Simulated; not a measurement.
# K (Im-3m): thermal expansion from first principles

Aim: the lattice, expansion, heat capacity and bulk modulus of K as it warms.

What experiment has found for this phase:
- heat capacity C_P per formula unit 29.4 J/mol/K near room temperature (given in “High-Throughput Prediction of Finite-Temperature Properties using the Quasi-Harmonic Approximation”, 2016, arXiv:1603.06924)

Method: DFT PBEsol, scalar-relativistic, plane waves, PAW.

The database entry behind the starting cell lists a temperature near 5 K, so it need not match the best structure at ambient conditions.

## Step 1: The structure

The structure is cubic, space group Im-3m (No. 229). Conventional cell: a = 5.225 Å, b = 5.225 Å, c = 5.225 Å, α = 90.00°, β = 90.00°, γ = 90.00°. Nearest to K lie 8 K at 4.52 Å.

As a file:

```cif
data_structure
_symmetry_space_group_name_H-M 'Im-3m'
_symmetry_Int_Tables_number 229
_cell_length_a 5.2250
_cell_length_b 5.2250
_cell_length_c 5.2250
_cell_angle_alpha 90.000
_cell_angle_beta 90.000
_cell_angle_gamma 90.000
_cell_volume 142.65
loop_
_atom_site_label
_atom_site_type_symbol
_atom_site_symmetry_multiplicity
_atom_site_Wyckoff_symbol
_atom_site_fract_x
_atom_site_fract_y
_atom_site_fract_z
_atom_site_occupancy
K1 K 2 a 0.00000 0.00000 0.00000 1
```

## Step 2: A first coarse run

Before spending time, one coarse run tells the gap and the pressure of the starting cell.

input.yaml

```yaml
crystal:
  lattice:
    - [-2.6125, 2.6125, 2.6125]
    - [2.6125, -2.6125, 2.6125]
    - [2.6125, 2.6125, -2.6125]
  atoms:
    - { symbol: K, position: [0.0, 0.0, 0.0] }
kpoints:
  mp_grid: { grid: [6, 6, 6] }
hamiltonian:
  xc: pbesol
scf:
  occupations: { method: gaussian, width: 0.1 }
output:
  forces: true
  stress: true
  eigenvalues: true
```

Run with:

```
$ dft run input.yaml --threads 4 --pin off --max-ram 8192MiB --backend cpu --events-out ev --progress --plain --runs-dir out
```

Numbers of over 12 decimals in the logs are rounded to 6 here.

Output:

```text
Engine: dft, aarch64-unknown-linux-gnu
Pseudopotentials: kind: paw
Pseudopotential: K, paw, valence charge 9, recommended cutoff 420 eV (normal), K.paw
Functional definition: PBEsol
  exchange = pbesol_x
  correlation = pbesol_c
Crystal: 1 atoms, lattice volume = 71.323 Å³
Basis set: ecut = 420 eV, 1433 PW (Γ), exchange–correlation on 64×64×64 points (8 copies of the dense FFT grid, shifted against one another)
Bands: 9, of which v1, the nominal top of the filled ones, is band 5 counted from 1 (4 counted from 0)
Symmetry: 48 space group operations
Space group: Im-3m (ITA 229), of the structure as read, at distance tolerance 4.1e-5 Å
k-points: 16 of 216
Non-local potential: K, projectors of the file, l = 0: 3, l = 1: 2, l = 2: 2
PAW form: soft (Blöchl's): semilocal exchange-correlation on the pseudo side does not see the compensation charge
PAW frozen core: K, regenerated for the run's functional, and the local potential with it (the file was generated under x = pbe(κ = 0.804, μ = 0.219515), c = pbe(β = 0.066725))
PAW one-centre angular grid: K, 110 points (default); XC on 64 Gauss nodes
Initial density: superposition of atomic densities (neutral atoms: chi_scale 0, normalization atom), corrected by the library's trained network
Initial wavefunctions: pseudopotential atomic-orbital guess
Functional: x = pbesol(κ = 0.804, μ = 0.123457), c = pbesol(β = 0.046)
SCF iter   1: F=—  HF=-1516.013683 eV  |F-HF|=—  |Δ(HF+E_count)|=         —  Δρ=1.26e-3  dr2=6.37e-4  ethr=1.77e-3  ⟨swp⟩=5.1  Hψ=1033  notcnv=0
preconditioner: auto → none  [insulator: Δε(μ)=0.281 eV  Ē_g=4.223 eV  σ=0.100 eV  W_gap=0.56  n_scr=12 (ndim 8)  ℏωp=4.4 eV  f_vac=0.000  D(μ)=2.48/eV (n_scr^D=18)  ε∞_Penn≈2.1]
SCF iter   2: F=—  HF=-1516.013259 eV  |F-HF|=—  |Δ(HF+E_count)|=   4.24e-4  Δρ=4.60e-4  dr2=3.63e-5  ethr=7.08e-6  ⟨swp⟩=2.2  Hψ=342  notcnv=0
SCF iter   3: F=—  HF=-1516.013281 eV  |F-HF|=—  |Δ(HF+E_count)|=   2.17e-5  Δρ=2.18e-4  dr2=7.77e-6  ethr=4.03e-7  ⟨swp⟩=2.1  Hψ=210  notcnv=0
SCF iter   4: F=—  HF=-1516.013290 eV  |F-HF|=—  |Δ(HF+E_count)|=   8.53e-6  Δρ=1.40e-5  dr2=1.01e-7  ethr=8.64e-8  ⟨swp⟩=2.5  Hψ=211  notcnv=0
iter 5 did not close the SCF: its close was put off for the readings that it lacked (scf_convergence_deferred on its scf_iter line)
SCF iter   5: F=-1516.013290 eV  HF=-1516.013290 eV  |F-HF|=1.38e-10  |Δ(HF+E_count)|=   3.06e-8  Δρ=3.02e-7  dr2=4.01e-11  ethr=1.12e-9  ⟨swp⟩=2.0  Hψ=202  notcnv=0
SCF iter   6: F=-1516.013290 eV  HF=-1516.013290 eV  |F-HF|=1.09e-11  |Δ(HF+E_count)|=  1.45e-10  Δρ=1.53e-7  dr2=1.48e-11  ethr=1.00e-12  ⟨swp⟩=2.2  Hψ=527  notcnv=0
SCF 1 converged in 6 iterations: F = -1516.013290 eV  dr2 = 1.48e-11
  greatest PAW one-centre occupation: 0.987 electrons in one spin orbital (limit 2), on the K atom at site 0 (counted from 0), in its partial waves of l = 0
SCF converged after 6 iterations
Free energy (F): -1516.013290 eV
Harris-Foulkes:  -1516.013290 eV  (|F-HF|=1.09e-11)
Internal energy: -1516.000904 eV  (E = F + TS)
E sigma→0 (E₀):  -1516.007097 eV
Entropy (-TS):   -0.012386 eV (-12.386 meV/atom)
Fermi energy:    1.857509 eV
--- Per-component energies (eV) ---
  E_band       = -141.293188
  E_kinetic    = 251.986048
  E_local      = -747.850241  (includes V_loc(G=0)·N_el)
  E_nonlocal   = 13.817021
  E_hartree    = 265.929050
  E_xc         = -131.987204
  E_vxc        = -161.688663  (∫ρ·V_xc dr)
  E_paw        = -761.812323  (= ΣΔE_a)
  E_vpaw       = -29.415349  (= ΣTr[D̂ρ^β])
  E_aug_tail   = -0.000003  (compensation charges beyond the density's cutoff)
  E_ewald      = -406.191138
  E_core_change = 0.107885  (= ΣΔE_core)
  E_smearing   = -0.012386  (= −TS)
  E_closure    = 0.000000  (closes the sum)
  Σ components = -1516.013290   (vs F -1516.013290, Δ=0.00e0)
--- Forces (eV/Å), atoms counted from 1 ---
  atom   1  K     -0.00000000     0.00000000     0.00000000
  max |Σ_I F_I| component: 8.73e-33 eV/Å
--- Stress (GPa, compression-positive) ---
        0.008190      -0.000000       0.000000
       -0.000000       0.008190       0.000000
        0.000000      -0.000000       0.008190
  P = ⅓ Tr σ = 0.0082 GPa (0.082 kbar)
--- Band table (eV; the first three rows and the last of 16) ---
  k-point 0: bands = ["-30.1347", "-13.6451", "-13.6451", "-13.6451", "-0.3642", "6.1542", "6.1542", "6.1542", "7.0815"]
  k-point 1: bands = ["-30.1335", "-13.6646", "-13.6516", "-13.6451", "-0.0140", "5.5227", "5.7718", "6.4350", "6.8332"]
  k-point 2: bands = ["-30.1311", "-13.7028", "-13.6644", "-13.6451", "0.9709", "4.0088", "5.2258", "6.9279", "7.1451"]
  k-point 15: bands = ["-30.1261", "-13.7002", "-13.7002", "-13.7002", "3.4989", "3.4989", "5.3818", "5.3818", "5.3818"]
```

Wall time 0.37 s (4 threads of Arm Neoverse V1, shared host); peak memory 0.28 GiB.

The column dr2 measures how far the density is from self-consistency, as an energy; F and HF (Harris–Foulkes) agree once it is small.

Numbers from this step:

* pressure: 0.008190 GPa
* volume per atom: 71.32 Å³
* gap on the k-mesh: 0 eV

The start is under 0.0082 GPa at this level and looks like a metal on this mesh.

## Step 3: Finding the static equilibrium

Phonons are second derivatives about a minimum, so cell and atoms are relaxed first, inside the symmetry of the start.

input.yaml, the sections that differ from step 2:

```yaml
kpoints:
  mp_grid: { grid: [12, 12, 12] }
output:
  forces: true
  stress: true
  eigenvalues: true
  write_density: true
  write_potential: true
  elf: true
  volumetric_format: npy
relax:
  adjacent_minimum: "off"
  f_tol: 0.005
  max_steps: 80
  cell: { stress_tol: 0.05 }
# crystal, hamiltonian, scf: as in step 2
```

Output:

```text
[...]
Crystal: 1 atoms, lattice volume = 71.323 Å³
Basis set: ecut = 420 eV, 1433 PW (Γ), exchange–correlation on 64×64×64 points (8 copies of the dense FFT grid, shifted against one another)
Bands: 9, of which v1, the nominal top of the filled ones, is band 5 counted from 1 (4 counted from 0)
Symmetry: 48 space group operations
[...]
k-points: 72 of 1728
[...]
SCF iter   1: F=—  HF=-1516.029461 eV  |F-HF|=—  |Δ(HF+E_count)|=         —  Δρ=1.23e-3  dr2=5.94e-4  ethr=1.77e-3  ⟨swp⟩=5.1  Hψ=4714  notcnv=0
[...]
SCF iter   6: F=-1516.029081 eV  HF=-1516.029081 eV  |F-HF|=3.09e-10  |Δ(HF+E_count)|=   9.67e-9  Δρ=6.45e-7  dr2=3.47e-10  ethr=5.47e-11  ⟨swp⟩=5.5  Hψ=3313  notcnv=0
SCF 1 converged in 6 iterations: F = -1516.029081 eV  dr2 = 3.47e-10
[...]
relax step   1: F+E_penalty+E_count = -1516.02908130 eV  Δ(F+E_penalty+E_count) = +0.000e0 eV  max|allowed force component| = 0.000e0 eV/Å  Δτ_max = 0.0000 Å  P = -0.020 GPa  Ω = 71.323 Å³  (6 SCF iters, dr2 threshold 1.00e-7 eV, accepted)
[...]
iter 1 solved again at ethr=1.73e-7 eV; its pass at ethr=3.10e-3 eV (dr2=1.55e-5 eV) is discarded
SCF iter   1: F=—  HF=-1516.029081 eV  |F-HF|=—  |Δ(HF+E_count)|=         —  Δρ=6.46e-7  dr2=3.39e-10  ethr=1.73e-7  ⟨swp⟩=3.5  Hψ=6765  notcnv=0
eigensolver tolerance schedule: the retry pair's looser diagonalisation over-reported the residual by 45762.52 of it (diagonalisation noise at an unbounded share of the residual, at the tolerance the schedule requests for it); recorded, not acted on — ethr = c·dr2/N_el stays at c = 1.0e-1
[...]
SCF iter   2: F=—  HF=-1516.029081 eV  |F-HF|=—  |Δ(HF+E_count)|=   2.53e-8  Δρ=4.94e-7  dr2=2.00e-10  ethr=3.77e-12  ⟨swp⟩=2.9  Hψ=1094  notcnv=0
[...]
SCF iter   5: F=-1516.029081 eV  HF=-1516.029081 eV  |F-HF|=4.55e-13  |Δ(HF+E_count)|=  5.00e-12  Δρ=1.35e-8  dr2=6.76e-14  ethr=1.00e-12  ⟨swp⟩=4.3  Hψ=1941  notcnv=0
SCF 2 converged in 5 iterations: F = -1516.029081 eV  dr2 = 6.76e-14
relax step   2: F+E_penalty+E_count = -1516.02908130 eV  Δ(F+E_penalty+E_count) = -2.910e-11 eV  max|allowed force component| = 0.000e0 eV/Å  Δτ_max = 0.0000 Å  P = -0.020 GPa  Ω = 71.323 Å³  stress off target by 1.99e-2 GPa  SCF on the basis re-selected at this cell (its energy is not comparable with the rows above)  (5 SCF iters)
basis re-selected at this cell: Δ(F+E_penalty+E_count) = -2.910e-11 eV, ΔP = +0.000 GPa vs the last step (what re-selecting the basis moved, of the pressure what is left beyond the Pulay correction that the steps carried, after the strain that the cell walked since its last selection, with what the two solves' SCF thresholds leave and, on support functions, any second-order correction that the steps lacked; it is no  [...]
SCF converged after 5 iterations
Free energy (F): -1516.029081 eV
[...]
Internal energy: -1516.024218 eV  (E = F + TS)
E sigma→0 (E₀):  -1516.026650 eV
Entropy (-TS):   -0.004863 eV (-4.863 meV/atom)
Fermi energy:    1.823070 eV
[...]
--- Stress (GPa, compression-positive) ---
       -0.019853       0.000000       0.000000
       -0.000000      -0.019853       0.000000
        0.000000       0.000000      -0.019853
  P = ⅓ Tr σ = -0.0199 GPa (-0.199 kbar)
--- Band table (eV; the first three rows and the last of 72) ---
[...]
--- Relaxed structure (1 steps of the walk, 1 accepted, 1 SCFs on fresh bases) ---
  F+E_penalty+E_count = -1516.02908130 eV   max|allowed force component| = 0.000e0 eV/Å   (the final SCF, on the basis selected at the relaxed cell)
  cell:  # Å, volume = 71.3229 Å³
    - [-2.6125, 2.6125, 2.6125]
    - [2.6125, -2.6125, 2.6125]
    - [2.6125, 2.6125, -2.6125]
  atoms:
    - { symbol: K, position: [0.0, 0.0, 0.0] }
```

The job ended after 1.8 s (4 threads; peak memory 0.36 GiB).

Little changed from the start: no atom moved by 0.005 Å and no cell edge by 0.1 %.

This step gave:

* pressure: -0.01985 GPa

Electrostatic potential energy in the ac plane of the conventional cell at fractional y = 0.000, with atoms of K within 0.2 Å of it. With pseudopotentials it is smooth inside the atoms' cores, unlike the true potential.

Ten even steps from '_' (-42 eV) to '@' (4 eV), each cell a mean:
```
__..**%%@@@@@@@@@@@@@@##--__
::==##@@@@@@@@@@@@@@@@%%**--
##%%%%@@@@@@@@@@@@@@@@@@%%##
@@@@@@@@@@@@@@@@@@@@@@@@@@@@
@@@@@@@@@@@@@@@@@@@@@@@@@@@@
@@@@@@@@@@@@@@@@@@@@@@@@@@@@
@@@@@@@@@@@@@@@@@@@@@@@@@@@@
@@@@@@@@@@@@@@@@@@@@@@@@@@@@
@@@@@@@@@@@@@@@@@@@@@@@@@@@@
@@@@@@@@@@@@@@@@@@@@@@@@@@@@
%%%%@@@@@@@@@@@@@@@@@@@@@@%%
++##%%@@@@@@@@@@@@@@@@%%##**
__::##%%@@@@@@@@@@@@@@%%==..
____++%%@@@@@@@@@@@@@@##::__
```
Columns run along a (5.2 Å; values clipped at the 3rd and 97th percentile), rows up along c (5.2 Å), edges of the conventional cell, whose origin can differ from the input's. Atoms in or near the plane, at fractional coordinates: K at (0.00, 0.00).

ELF in the ac plane of the conventional cell at fractional y = 0.000, with atoms of K within 0.2 Å of it. It is the smooth field of the valence electrons, not physical close to the nuclei.

Ten even steps from '_' (0.05) to '@' (0.86), each cell a mean:
```
%%@@%%--__..====::__..**@@@@
@@@@**..__..==++--____==%%@@
##++::____::++++==..____==**
..______::==++++++--______..
______::==++++++++==--..____
::::--==++++++++++++++==--::
==++++++++++++++++++++++++==
--==++++++++++++++++++++====
__..::--++++++++++++==::....
______..--++++++++==::______
--::____..--++++==::____..--
@@##--____::++++--____::**%%
@@@@##::__..==++::____++@@@@
##@@@@--____--==::__..##@@%%
```
Columns run along a (5.2 Å), rows up along c (5.2 Å), edges of the conventional cell, whose origin can differ from the input's. Atoms in or near the plane, at fractional coordinates: K at (0.00, 0.00).

Valence density in the ac plane of the conventional cell at fractional y = 0.000, with atoms of K within 0.2 Å of it. It is the smooth field of the valence electrons, not physical close to the nuclei.

Ten steps, logarithmic in the rise over the least value, from '0' (0.0 e/Å³) to '9' (4.2 e/Å³), each cell a mean:
```
99620000001489
87410000000368
54200000000134
11000000000001
00000000000000
00000000000000
00000000000000
00000000000000
00000000000000
00000000000000
32100000000012
65310000000246
98520000001479
99630000001589
```
Columns run along a (5.2 Å), rows up along c (5.2 Å), edges of the conventional cell, whose origin can differ from the input's. Atoms in or near the plane, at fractional coordinates: K at (0.00, 0.00).

[end of part 1 of 4]

[Logs are printed without paths, hosts, clocks, repeated set-up lines and the standing remarks that a program may print on its own settings, such as how far it seeks lower states.]

[Hosts, paths, dates, database ids (printed as entryN), source tags and the programs' standing remarks are cut or masked in the printed files.]

[A step with changed settings may run another functional than the one named; its input shows which.]

[Pressures of single members of a volume series are the stress at the run's cutoff; with an incomplete basis they can lie off −dE/dV of the same runs, and they are not shown converged.]
